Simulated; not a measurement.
# CaO (Lime, Fm-3m) under biaxial strain in the (001) plane, part 3 of 3

Aim: how do the optical modes of CaO (Lime, Fm-3m) shift and split under this strain?

DFT LDA, scalar-relativistic, plane waves, PAW; PAW set soft_1.

So far, mean high-frequency dielectric constant: step 4 (zone-centre response at rest) 3.88; step 6 (strain 4 %) 3.85.

### 8. Zone-centre modes of the member: biaxial strain of -4 % in the (001) plane

The zone-centre modes follow for biaxial strain of -4 % in the (001) plane, with the response to a field.

Contents of input.yaml:

```yaml
crystal:
  lattice:
    - [0.0, 2.2595333301, 2.4030030584]
    - [2.2595333301, 0.0, 2.4030030584]
    - [2.2595333301, 2.2595333301, 0.0]
  atoms:
    - { symbol: O, position: [0.5, 0.5, 0.5] }
    - { symbol: Ca, position: [0.0, 0.0, 0.0] }
kpoints:
  mp_grid: { grid: [8, 8, 8] }
hamiltonian:
  xc: lda
  pseudopotentials: { kind: paw, paw: { folder: soft_1 }, xc_functional: pbe }
scf:
  occupations: { method: fixed }
output:
  eigenvalues: true
phonons:
  method: dfpt
  dielectric: true
  rigid_motions: translations
```

Started as:

```sh
$ dft run input.yaml --threads 4 --pin off --max-ram 10240MiB --backend cpu --events-out ev --progress --plain --runs-dir out
```

Numbers of over 12 decimals in the logs are rounded to 6 here.

Log:

```text
[...]
Crystal: 2 atoms, lattice volume = 24.537 Å³
Basis set: ecut = 420 eV, 493 PW (Γ), exchange–correlation on 48×48×48 points (8 copies of the dense FFT grid, shifted against one another)
Bands: 12, of which v1, the nominal top of the filled ones, is band 8 counted from 1 (7 counted from 0)
Symmetry: 16 space group operations
k-points: 150 of 512 (irreducible under 2 space group operations, time reversal used)
[...]
optical modes at Γ + LO–TO along q̂ = [1.0000, 0.0000, 0.0000]:
      ω (cm⁻¹)  modes    IR ((D/Å)²/amu)
[...]
optical modes at Γ + LO–TO along q̂ = [0.0000, 1.0000, 0.0000]:
      ω (cm⁻¹)  modes    IR ((D/Å)²/amu)
[...]
395.02      1            12.3136
        652.91      1            12.3136
  optical modes at Γ + LO–TO along q̂ = [0.0000, 0.0000, 1.0000]:
      ω (cm⁻¹)  modes    IR ((D/Å)²/amu)
        395.02      2            24.6271
        523.88      1            10.5091
[key lines of the parts left out:]
SCF converged after 8 iterations
Free energy (F): -2331.557495 eV
Fermi energy:    8.834759 eV
```

It took 29 s on 4 threads of Intel Xeon at 2.50GHz (Skylake/Cascade Lake), shared host; peak memory 0.55 GiB.

Numbers from this step:

```yaml
sum_rule_residual_before_enforcement: 2.48e-4 eV/Å²
miss_of_the_charge_sum_rule: 9.89e-4 e
estimated_error_of_the_dielectric_tensor: 0.009018
estimated_error_of_the_born_charges: 0.01136 e
highest_optical_mode_at_the_zone_centre_no_lo_to_term: 395.0 cm⁻¹
lowest_optical_zone_centre_mode: 195.7 cm⁻¹
mean_high_frequency_dielectric_constant: 3.930
largest_born_charge_third_of_the_trace: -2.408 e
mean_static_dielectric_constant: 16.45
top_of_the_zone_centre_spectrum_with_the_field: 652.9 cm⁻¹
```

Without the LO-TO term. Patterns of degenerate modes are one choice out of their space. Modes at Γ, with each element's share of the kinetic energy:

```
mode  frequency (cm⁻¹)  symmetry  O %  Ca %
   1               0.0  acoustic   29    71
   2               0.0  acoustic   29    71
   3               0.0  acoustic   29    71
   4             195.7       A2u   71    29
   5             395.0        Eu   71    29
   6             395.0        Eu   71    29
```

Transverse modes. Lines of the infrared spectrum (strongest = 100):

```
position (cm⁻¹)  label  relative intensity
            196    A2u                  43
            395     Eu                 100
```

Without the LO-TO term the lowest optical mode is real, 196 cm⁻¹, and the highest lies at 395.0 cm⁻¹.

### 9. The series together

The members are set side by side, also those not shown above.

Stress is positive in compression; energies are extrapolated to zero smearing, and E0 is that at rest; the axis is the normal of the plane; the edges not held and the atoms are relaxed in each cell. State of the crystal along the series:

```
strain (%)  in-plane stress (GPa)  free strain along [001] (%)  E - E0 (meV/atom)  gap on mesh (eV)  ε∞ along the axis  ε∞ across the axis, mean  ε0 along the axis  ε0 across the axis, mean  largest Born charge in size, a third of the trace (e)  top mode with the field, highest of q along x, y and z (cm⁻¹)
        -4                  15.41                        2.095              45.29             3.267              3.868                     3.961              27.72                     10.82                                                  2.408                                                          652.9
        -3                  10.78                        1.543              24.42             3.314              3.871                     3.939              21.82                     11.55                                                  2.398                                                          630.7
        -2                  6.715                        1.007              10.42              3.36              3.873                     3.917              18.49                     12.43                                                  2.389                                                          609.4
        -1                  3.135                       0.4919              2.538             3.405              3.878                     3.899              16.37                     13.52                                                  2.381                                                          588.9
         0              -0.002753                            0                  0             3.449              3.881                     3.881               14.9                      14.9                                                  2.375                                                          569.4
         1                 -2.744                      -0.4742              2.333             3.397              3.884                     3.865              13.81                     16.66                                                  2.369                                                          578.8
         2                 -5.132                      -0.9274              8.836             3.348              3.886                      3.85              12.97                     19.01                                                  2.364                                                          587.5
         3                 -7.204                       -1.361              19.09             3.301              3.888                     3.836              12.31                     22.26                                                  2.359                                                          595.6
         4                 -8.991                       -1.775              32.53             3.257              3.889                     3.824              11.78                     27.06                                                  2.355                                                          603.2
```

Without the LO-TO term; optical modes are counted from below at rest and tracked from member to member by their patterns, and modes that stay within 0.3 cm⁻¹ of each other stand once; labels, where given, are those at rest; the edges not held and the atoms are relaxed in each cell. Optical modes along the series:

| strain (%) | optical mode 1 T1u, doublet (cm⁻¹) | optical mode 2 T1u, singlet (cm⁻¹) |
| --- | --- | --- |
| -4 | 395 | 195.7 |
| -3 | 368.3 | 226.1 |
| -2 | 342 | 251.1 |
| -1 | 316.2 | 272.3 |
| 0 | 290.7 | 290.7 |
| 1 | 265.3 | 307 |
| 2 | 239.9 | 321.5 |
| 3 | 214.2 | 334.7 |
| 4 | 187.9 | 346.6 |

Value and slope at zero strain of a cubic (a lower polynomial where under five rows exist) through the rows within 2 % of rest. Slopes at rest:

```csv
mode,frequency (cm⁻¹),shift per percent of strain (cm⁻¹),shift per GPa of compressive stress (cm⁻¹)
"optical mode 1 T1u, doublet",290.7,-25.43,8.67
"optical mode 2 T1u, singlet",290.7,17.24,-5.88
```

### 10. Results

| Item | Value |
| --- | --- |
| members | 9 |
| highest optical mode at the zone centre (no LO-TO term), at rest | 290.7 cm⁻¹ |
| biaxial modulus in the (001) plane | 293 GPa |
| optical mode 1 T1u, doublet, shift per percent | -25.43 cm⁻¹ |
| optical mode 2 T1u, singlet, shift per percent | 17.24 cm⁻¹ |

What this shows: The stress changes by 2.93 GPa for each percent, a biaxial modulus of 293 GPa in the (001) plane. For each percent the free edge responds with -0.48 %. The strain lowers the symmetry: the level at 290.7 cm⁻¹ splits, into 395.0 and 195.7 cm⁻¹ at -4 %. The fastest shift in the table of slopes is -25.4 cm⁻¹ for each percent (optical mode 1 T1u, doublet), or 8.7 cm⁻¹ for each GPa of compressive stress. For small strain, the measured shift of a line that Raman or infrared light can see, divided by its slope, estimates the stress, if the state of stress is of this kind. For infrared-active modes these slopes hold for the transverse lines; longitudinal ones carry the field and shift otherwise. These are harmonic frequencies at zero temperature: anharmonic shifts, linewidths and thermal expansion are left out. The PAW files were made for PBE; the program adapts parts of them to the functional of the run, but their partial waves stay those of PBE, an approximation that was not tested in this session. Only the zone centre was solved, so an instability at another wavevector cannot show here.

[Logs are printed without paths, hosts, clocks, repeated set-up lines and the standing remarks that a program may print on its own settings, such as how far it seeks lower states.]

[Hosts, paths, dates, database ids (printed as entryN), source tags and the programs' standing remarks are cut or masked in the printed files.]
